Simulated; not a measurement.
# Cs2MnCl4: which magnetic order is lowest

Aim: find out whether Cs2MnCl4 carries moments, and which collinear order costs least.

Method: PBEsol with U = 4 eV on Mn d; plane-wave spin-polarised DFT, collinear, default PAW files, self-consistent single point.

## Step 1: The structure

The structure is tetragonal, space group I4/mmm (No. 139). Conventional cell: a = 5.140 Å, b = 5.140 Å, c = 16.991 Å, α = 90.00°, β = 90.00°, γ = 90.00°. Nearest to Cs lie 9 Cl at 3.54 to 3.64 Å. Nearest to Mn lie 6 Cl at 2.52 to 2.57 Å. Cl has 1 Mn at 2.52 Å and 5 Cs at 3.54 to 3.64 Å nearest. Nearest to Cl lie 2 Mn at 2.57 Å and 4 Cs at 3.54 Å. Farther neighbours and most contacts between anions are not listed.

## Step 2: Order 1, typed as ferro +

The density is converged from the given moments; the state reached depends on that start.

All moments start parallel, the simplest order.

File input.yaml:

```yaml
crystal:
  lattice:
    - [-2.570092195, 2.570092195, 8.49526363]
    - [2.570092195, -2.570092195, 8.49526363]
    - [2.570092195, 2.570092195, -8.49526363]
  atoms:
    - { symbol: Cs, position: [0.35680237, 0.35680237, 0.0] }
    - { symbol: Cs, position: [0.64319763, 0.64319763, 0.0] }
    - { symbol: Mn, position: [0.0, 0.0, 0.0], spin: 4.5 }
    - { symbol: Cl, position: [0.14851581, 0.14851581, 0.0] }
    - { symbol: Cl, position: [0.85148419, 0.85148419, 0.0] }
    - { symbol: Cl, position: [0.5, 0.0, 0.5] }
    - { symbol: Cl, position: [0.0, 0.5, 0.5] }
magnetization:
  spin_polarized: true
kpoints:
  mp_grid: { grid: [6, 6, 6] }
hamiltonian:
  xc: pbesol
  hubbard:
    sites: [{ species: Mn, l: d, u_eff: 4.0 }]
    projectors: ortho-atomic
scf:
  occupations: { method: fermi_dirac, width: 0.02 }
checkpoint:
  write: ground.run
  compress: false
  write_wavefunctions: false
  write_every: 100000
```

The run is started by

```
> dft run input.yaml --threads 4 --pin off --max-ram 15360MiB --backend cpu --events-out ev --progress --plain --runs-dir out
```

Numbers of over 12 decimals in the logs are rounded to 6 here.

Log:

```text
basis.fft_grid_basis auto: the FFT boxes are laid along the combinations [[1, 0, 1], [0, 1, 1], [0, 0, 1]] of the cell's own vectors, 5.140, 5.140 and 9.240 Å long. The dense box has 36×36×64 points. Along the cell's own vectors, as sized, it would have 64×64×64, 3.16 times as many. Of the 16 symmetry operations that the crystal satisfies within crystal.symmetry.tolerance (time reversal apart; of a slab, those that k [...]
Engine: dft, aarch64-unknown-linux-gnu
Pseudopotentials: kind: paw
Pseudopotential: Cs, paw, valence charge 9, recommended cutoff 420 eV (normal), Cs.paw
Pseudopotential: Mn, paw, valence charge 15, recommended cutoff 420 eV (normal), Mn.paw
Pseudopotential: Cl, paw, valence charge 7, recommended cutoff 420 eV (normal), Cl.paw
Functional definition: PBEsol
  exchange = pbesol_x
  correlation = pbesol_c
Crystal: 7 atoms, lattice volume = 224.458 Å³
Basis set: ecut = 420 eV, 4413 PW (Γ), FFT grids on a1+a3, a2+a3, a3
Bands: 40, of which v1, the nominal top of the filled ones, is band 31 counted from 1 (30 counted from 0)
Symmetry: 16 space group operations
Space group: I4/mmm (ITA 139), of the structure as read, at distance tolerance 6.1e-5 Å
Magnetic group: BNS 139.531 (UNI 1191), of the structure as read, at distance tolerance 6.1e-5 Å
k-points: 30 of 216
Non-local potential: Cs, projectors of the file, l = 0: 3, l = 1: 2, l = 2: 2, l = 3: 2
Non-local potential: Mn, projectors of the file, l = 0: 3, l = 1: 2, l = 2: 3, l = 3: 1
Non-local potential: Cl, projectors of the file, l = 0: 2, l = 1: 2, l = 2: 2
PAW form: soft (Blöchl's): semilocal exchange-correlation on the pseudo side does not see the compensation charge
PAW frozen core: Cs, regenerated for the run's functional, and the local potential with it (the file was generated under x = pbe(κ = 0.804, μ = 0.219515), c = pbe(β = 0.066725))
PAW frozen core: Mn, regenerated for the run's functional, and the local potential with it (the file was generated under x = pbe(κ = 0.804, μ = 0.219515), c = pbe(β = 0.066725))
PAW frozen core: Cl, regenerated for the run's functional, and the local potential with it (the file was generated under x = pbe(κ = 0.804, μ = 0.219515), c = pbe(β = 0.066725))
PAW one-centre angular grid: Cs, 194 points (default); XC on 64 Gauss nodes
PAW one-centre angular grid: Mn, 590 points (default); XC on 64 Gauss nodes
PAW one-centre angular grid: Cl, 110 points (default); XC on 64 Gauss nodes
Initial density: superposition of atomic densities (chi_scale 0.1, normalization cell, long waves kept (reshape's long-wave potential 0.12 eV rms))
Starting moments: Σ|m| = 4.5 μB on 1 of 7 sites
Initial wavefunctions: pseudopotential atomic-orbital guess
Functional: x = pbesol(κ = 0.804, μ = 0.123457), c = pbesol(β = 0.046)
SCF iter   1: F=—  HF=-19297.848473 eV  |F-HF|=—  |Δ(HF+E_count)|=         —  Δρ=4.10e-2 (↑4.10e-2 ↓3.57e-2)  dr2=1.56e1  dr2_m=1.00e-1  M=5.000 μB ∫|m|=5.000 μB  β_m=1.00  ethr=3.10e-3  ⟨swp⟩=9.1  Hψ=11152  notcnv=0
preconditioner: auto → Resta (q_TF=auto, 2.196 Å⁻¹)  ε∞=4.1  [insulator: Δε(μ)=0.285 eV  Ē_g=9.916 eV  σ=0.020 eV  W_gap=1.00  n_scr=32 (ndim 8)  ℏωp=17.3 eV  f_vac=0.029  D(μ)=0.00/eV (n_scr^D=0)  ε∞_Penn≈4.1]
spin=Collinear: Resta preconditioning applied to the charge; magnetization (m = ρ↑ − ρ↓) channel mixes plain (no charge-response kernel on spin).
SCF iter   2: F=—  HF=-19295.002145 eV  |F-HF|=—  |Δ(HF+E_count)|=    2.85e0  Δρ=1.91e-2 (↑1.91e-2 ↓1.10e-2)  dr2=2.44e0  dr2_m=2.53e-1  M=5.000 μB ∫|m|=5.007 μB  β_m=1.00  ethr=3.10e-3  ⟨swp⟩=3.8  Hψ=5626  notcnv=0  defer=194
SCF iter   3: F=—  HF=-19294.355964 eV  |F-HF|=—  |Δ(HF+E_count)|=   6.46e-1  Δρ=5.90e-3 (↑5.90e-3 ↓5.09e-3)  dr2=7.81e-1  dr2_m=4.39e-3  M=5.000 μB ∫|m|=5.011 μB  β_m=1.00  ethr=3.10e-3  ⟨swp⟩=3.3  Hψ=4057  notcnv=0  defer=193
SCF iter   4: F=—  HF=-19294.162314 eV  |F-HF|=—  |Δ(HF+E_count)|=   1.94e-1  Δρ=3.07e-3 (↑2.77e-3 ↓3.07e-3)  dr2=1.15e-1  dr2_m=3.16e-4  M=5.000 μB ∫|m|=5.011 μB  β_m=1.00  ethr=1.28e-3  ⟨swp⟩=3.4  Hψ=4922  notcnv=0  defer=218
SCF iter   5: F=—  HF=-19294.185007 eV  |F-HF|=—  |Δ(HF+E_count)|=   2.27e-2  Δρ=1.25e-3 (↑1.25e-3 ↓1.05e-3)  dr2=9.45e-3  dr2_m=1.40e-4  M=5.000 μB ∫|m|=5.012 μB  β_m=0.30  ethr=1.88e-4  ⟨swp⟩=3.3  Hψ=4796  notcnv=0  defer=240
Mixer restart at iter 5: flushing history
spin-set hold released at iteration 5 (site moments contracting): the magnetisation degrees of freedom join the quasi-Newton model from the next iteration; the mixer history was flushed
SCF iter   6: F=—  HF=-19294.203888 eV  |F-HF|=—  |Δ(HF+E_count)|=   1.89e-2  Δρ=7.82e-4 (↑7.80e-4 ↓7.82e-4)  dr2=5.25e-3  dr2_m=1.75e-5  M=5.000 μB ∫|m|=5.012 μB  β_m=0.62  ethr=1.55e-5  ⟨swp⟩=2.5  Hψ=3945  notcnv=0  defer=241
SCF iter   7: F=—  HF=-19294.225954 eV  |F-HF|=—  |Δ(HF+E_count)|=   2.21e-2  Δρ=5.27e-4 (↑5.27e-4 ↓2.09e-4)  dr2=8.25e-4  dr2_m=8.41e-5  M=5.000 μB ∫|m|=5.012 μB  β_m=0.57  ethr=8.61e-6  ⟨swp⟩=2.8  Hψ=4423  notcnv=0  defer=241
SCF iter   8: F=—  HF=-19294.226357 eV  |F-HF|=—  |Δ(HF+E_count)|=   4.03e-4  Δρ=1.14e-4 (↑1.14e-4 ↓9.62e-5)  dr2=1.52e-4  dr2_m=3.18e-6  M=5.000 μB ∫|m|=5.012 μB  β_m=0.79  ethr=1.35e-6  ⟨swp⟩=2.3  Hψ=4283  notcnv=0  defer=241
SCF iter   9: F=—  HF=-19294.226798 eV  |F-HF|=—  |Δ(HF+E_count)|=   4.41e-4  Δρ=2.95e-5 (↑2.95e-5 ↓2.49e-5)  dr2=1.04e-5  dr2_m=3.32e-7  M=5.000 μB ∫|m|=5.012 μB  β_m=0.89  ethr=2.49e-7  ⟨swp⟩=2.0  Hψ=3764  notcnv=0  defer=241
SCF iter  10: F=—  HF=-19294.226834 eV  |F-HF|=—  |Δ(HF+E_count)|=   3.68e-5  Δρ=1.34e-5 (↑1.34e-5 ↓8.51e-6)  dr2=1.78e-6  dr2_m=3.03e-8  M=5.000 μB ∫|m|=5.012 μB  β_m=0.95  ethr=1.70e-8  ⟨swp⟩=2.0  Hψ=3813  notcnv=0  defer=241
SCF iter  11: F=—  HF=-19294.226840 eV  |F-HF|=—  |Δ(HF+E_count)|=   5.18e-6  Δρ=3.46e-6 (↑3.46e-6 ↓3.34e-6)  dr2=1.78e-7  dr2_m=8.87e-10  M=5.000 μB ∫|m|=5.012 μB  β_m=0.97  ethr=2.91e-9  ⟨swp⟩=2.0  Hψ=3506  notcnv=0  defer=241
iter 12 met the thresholds in force, and the SCF goes on: an eigenvalue changes by 0.61 meV, over its tolerance of 0.50 meV (output.eigenvalues, Limitations)
SCF iter  12: F=-19294.226840 eV  HF=-19294.226840 eV  |F-HF|=5.64e-9  |Δ(HF+E_count)|=   3.48e-7  Δρ=2.14e-6 (↑2.14e-6 ↓9.06e-7)  dr2=1.56e-8  dr2_m=1.16e-9  M=5.000 μB ∫|m|=5.012 μB  β_m=0.99  ethr=1.64e-10  ⟨swp⟩=3.0  Hψ=5082  notcnv=0
SCF iter  13: F=-19294.226840 eV  HF=-19294.226840 eV  |F-HF|=9.82e-11  |Δ(HF+E_count)|=   1.49e-8  Δρ=2.96e-7 (↑2.96e-7 ↓1.60e-7)  dr2=4.78e-10  dr2_m=2.76e-11  M=5.000 μB ∫|m|=5.012 μB  ethr=2.56e-11  ⟨swp⟩=1.0  Hψ=6628  notcnv=0
SCF 1 converged in 13 iterations: F = -19294.226840 eV  dr2 = 4.78e-10
  greatest PAW one-centre occupation: 1.003 electrons in one spin orbital (limit 2), on the Mn atom at site 2 (counted from 0), in its partial waves of l = 1
SCF converged after 13 iterations
an eigenvalue changed by more than its tolerance at an iteration that met the thresholds in force, so the SCF went on 1 time: the last check found none over its tolerance
Magnetization: 5.0000 μB (33.0000 up, 28.0000 down)
Absolute magnetization: 5.0126 μB (∫|ρ↑−ρ↓|, with the PAW one-centre terms)
Spin contamination: 0.0090 ħ² per cell (⟨S²⟩ above its minimum at these occupations)
Per-site moments (μB) at R_I (Å): [(0.00105926, 1.459796), (0.00105926, 1.459796), (4.481879, 1.040887), (0.018270, 1.040887), (0.018270, 1.040887), (0.036156, 1.060163), (0.036156, 1.060163)]
Free energy (F): -19294.226840 eV
Harris-Foulkes:  -19294.226840 eV  (|F-HF|=9.82e-11)
Internal energy: -19294.226840 eV  (E = F + TS)
E sigma→0 (E₀):  -19294.226840 eV
Fermi energy:    5.115354 eV
--- Per-component energies (eV) ---
  E_band       = -572.192571
  E_kinetic    = 1225.848548
  E_local      = -5452.536066  (includes V_loc(G=0)·N_el)
  E_nonlocal   = 433.548589
  E_hartree    = 2225.594567
  E_xc         = -879.512501
  E_vxc        = -879.314972  (∫ρ·V_xc dr)
  E_hubbard    = 0.507916  (on-site DFT+U / exact-exchange correction)
  E_vhub       = -9.460725  (the Hubbard potential's part of the band-sum identity)
  E_paw        = -13812.244090  (= ΣΔE_a)
  E_vpaw       = -341.468804  (= ΣTr[D̂ρ^β])
  E_aug_tail   = 0.000358  (compensation charges beyond the density's cutoff)
  E_ewald      = -3036.205859
  E_core_change = 0.771699  (= ΣΔE_core)
  E_smearing   = -0.000000  (= −TS)
  E_closure    = -0.000000  (closes the sum)
  Σ components = -19294.226840   (vs F -19294.226840, Δ=0.00e0)
Occupation matrices written to <dir>
```

It took 15 s on 4 threads of Arm Neoverse V1, shared host; peak memory 0.93 GiB.

Site moment by atom:

```
atom  site moment (μB)
 Cs1              0.00
 Cs2              0.00
 Mn3              4.48
 Cl4              0.02
 Cl5              0.02
 Cl6              0.04
 Cl7              0.04
```

The run ends ferromagnetic, with moments up to 4.48 μB.

## Step 3: Run 2 (antiferro q=(0,0,1/2) +−)

Wavevectors q are in fractions of the reciprocal vectors of the first cell as typed.

Opposed moments come next; the k mesh has the same density, so that energies compare.

To compare like with like, the orbital state of the lowest run so far is carried over.

The cell is doubled to 14 atoms to hold this order.

File input.yaml:

```yaml
crystal:
  lattice:
    - [-2.570092195, 2.570092195, 8.49526363]
    - [2.570092195, -2.570092195, 8.49526363]
    - [5.14018439, 5.14018439, -16.99052726]
  atoms:
    - { symbol: Cs, position: [0.35680237, 0.35680237, 0.0] }
    - { symbol: Cs, position: [0.35680237, 0.35680237, 0.5] }
    - { symbol: Cs, position: [0.64319763, 0.64319763, 0.0] }
    - { symbol: Cs, position: [0.64319763, 0.64319763, 0.5] }
    - { symbol: Mn, position: [0.0, 0.0, 0.0], spin: 4.5 }
    - { symbol: Mn, position: [0.0, 0.0, 0.5], spin: -4.5 }
    - { symbol: Cl, position: [0.14851581, 0.14851581, 0.0] }
    - { symbol: Cl, position: [0.14851581, 0.14851581, 0.5] }
    - { symbol: Cl, position: [0.85148419, 0.85148419, 0.0] }
    - { symbol: Cl, position: [0.85148419, 0.85148419, 0.5] }
    - { symbol: Cl, position: [0.5, 0.0, 0.25] }
    - { symbol: Cl, position: [0.5, 0.0, 0.75] }
    - { symbol: Cl, position: [0.0, 0.5, 0.25] }
    - { symbol: Cl, position: [0.0, 0.5, 0.75] }
magnetization:
  spin_polarized: true
kpoints:
  mp_grid: { grid: [6, 6, 3] }
hamiltonian:
  xc: pbesol
  hubbard:
    occupation_matrices:
      a2_more:
        matrix:
          - [0.994, 0.0, 0.0, 0.0, 0.0]
          - [0.0, 0.998, 0.0, 0.0, 0.0]
          - [0.0, 0.0, 0.998, 0.0, 0.0]
          - [0.0, 0.0, 0.0, 0.9937, 0.0]
          - [0.0, 0.0, 0.0, 0.0, 0.998]
      a2_less:
        matrix:
          - [0.1, 0.0, 0.0, 0.0, 0.0]
          - [0.0, 0.0265, 0.0, 0.0, 0.0]
          - [0.0, 0.0, 0.0265, 0.0, 0.0]
          - [0.0, 0.0, 0.0, 0.079, 0.0]
          - [0.0, 0.0, 0.0, 0.0, 0.0234]
    sites:
      - { site: 4, l: d, u_eff: 4.0, starting_ns: [{ spin: up, occupation_matrix: a2_more }, { spin: down, occupation_matrix: a2_less }] }
      - { site: 5, l: d, u_eff: 4.0, starting_ns: [{ spin: up, occupation_matrix: a2_less }, { spin: down, occupation_matrix: a2_more }] }
    projectors: ortho-atomic
scf:
  occupations: { method: fermi_dirac, width: 0.02 }
  lower_state_search: "off"
checkpoint:
  write: ground.run
  compress: false
  write_wavefunctions: false
  write_every: 100000
output:
  write_density: true
  write_potential: true
  elf: true
  volumetric_format: npy
```

Log:

```text
[...]
Crystal: 14 atoms, lattice volume = 448.915 Å³
Basis set: ecut = 420 eV, 8777 PW (Γ), FFT grids on a1−a2, a2, a1+a2+a3
Bands: 80, of which v1, the nominal top of the filled ones, is band 61 counted from 1 (60 counted from 0)
Symmetry: 8 space group operations
[...]
k-points: 26 of 108
[...]
Starting moments: Σ|m| = 9 μB on 2 of 14 sites
Starting magnetic order: antiferromagnet; a translation exchanges its spin sublattices: spin-degenerate at every k-point
[...]
SCF iter   1: F=—  HF=-38596.085384 eV  |F-HF|=—  |Δ(HF+E_count)|=         —  Δρ=4.01e-2 (↑4.01e-2 ↓4.01e-2)  dr2=3.43e1  dr2_m=1.12e-1  M=0.000 μB ∫|m|=8.827 μB  β_m=1.00  ethr=3.10e-3  ⟨swp⟩=7.8  Hψ=8913  notcnv=0  defer=70
[...]
SCF iter  12: F=-38588.490393 eV  HF=-38588.490393 eV  |F-HF|=1.68e-8  |Δ(HF+E_count)|=   8.63e-7  Δρ=1.45e-6 (↑1.45e-6 ↓1.45e-6)  dr2=3.14e-8  dr2_m=1.19e-9  M=0.000 μB ∫|m|=9.782 μB  ethr=8.20e-11  ⟨swp⟩=16.6  Hψ=11504  notcnv=0
SCF 1 converged in 12 iterations: F = -38588.490393 eV  dr2 = 3.14e-8
[...]
SCF converged after 12 iterations
Magnetization: 0.0000 μB (61.0000 up, 61.0000 down)
Absolute magnetization: 9.7840 μB (∫|ρ↑−ρ↓|, with the PAW one-centre terms)
[...]
Per-site moments (μB) at R_I (Å): [(0.000599783, 1.459796), (-0.000599783, 1.459796), (0.000599783, 1.459796), (-0.000599783, 1.459796), (4.454563, 1.040887), (-4.454563, 1.040887), (0.014197, 1.040887), (-0.014197, 1.040887), (0.014197, 1.040887), (-0.014197, 1.040887), (3.612975313740425e-16, 1.060163), (-3.6501911679775664e-16, 1.060163), (1.0552018775744107e-16, 1.060163), (-1.1495649329327137e-16, 1.060163)]
Free energy (F): -38588.490393 eV
[...]
Internal energy: -38588.490393 eV  (E = F + TS)
E sigma→0 (E₀):  -38588.490393 eV
Fermi energy:    4.920016 eV
[...]
--- Specified on-site occupations, and those of the state reported ---
  electrons in the specified blocks: 10.4742 specified, 10.5029 found
  site 4 (l=d) ↓: largest change of an orbital's occupation 0.0103; electrons 0.2554 specified, 0.2700 found; spectral distance 0.0109
  site 5 (l=d) ↑: largest change of an orbital's occupation 0.0103; electrons 0.2554 specified, 0.2700 found; spectral distance 0.0109
[...]
--- Band table (eV; the first three rows and the last of 52) ---
  k-point 0 ↑: bands = [... 57 lower, 2.3174, 2.3334, 2.3581, 2.5847, 6.9687, 7.5463, 7.6330, 7.6604, ... 15 higher]
  k-point 1 ↑: bands = [... 57 lower, 2.2451, 2.2672, 2.5311, 2.7085, 7.5398, 7.6001, 7.6647, 7.6837, ... 15 higher]
  k-point 2 ↑: bands = [... 57 lower, 2.2381, 2.2998, 2.3611, 2.6952, 7.3454, 7.5882, 7.6253, 7.6638, ... 15 higher]
  k-point 25 ↓: bands = [... 57 lower, 2.1787, 2.2793, 2.5314, 2.7941, 7.5539, 7.6360, 7.7101, 7.7661, ... 15 higher]
Occupation matrices written to <dir>
```

Run time: 30 s. Hardware: 4 threads; peak memory 2.1 GiB.

Site moment by atom:

| atom | site moment (μB) |
| --- | --- |
| Cs1 | 0.00 |
| Cs2 | 0.00 |
| Cs3 | 0.00 |
| Cs4 | 0.00 |
| Mn5 | 4.45 |
| Mn6 | -4.45 |
| Cl7 | 0.01 |
| Cl8 | -0.01 |
| Cl9 | 0.01 |
| Cl10 | -0.01 |
| Cl11 | 0.00 |
| Cl12 | 0.00 |
| Cl13 | 0.00 |
| Cl14 | 0.00 |

The run ends antiferromagnetic, with moments up to 4.45 μB, 2.62 meV an atom below the first run in free energy.

(Continued in part 2 of 2.)

[Logs and program files are shortened in this print: banners, set-up blocks, solver, clock and traceback lines can be left out without a mark of their own.]

[Logs are printed without paths, hosts, clocks, repeated set-up lines and the standing remarks that a program may print on its own settings, such as how far it seeks lower states.]

[Hosts, paths, dates, database ids (printed as entryN), source tags and the programs' standing remarks are cut or masked in the printed files.]

[Where a cell is said to come from a database of computed structures, the database is the Materials Project.]
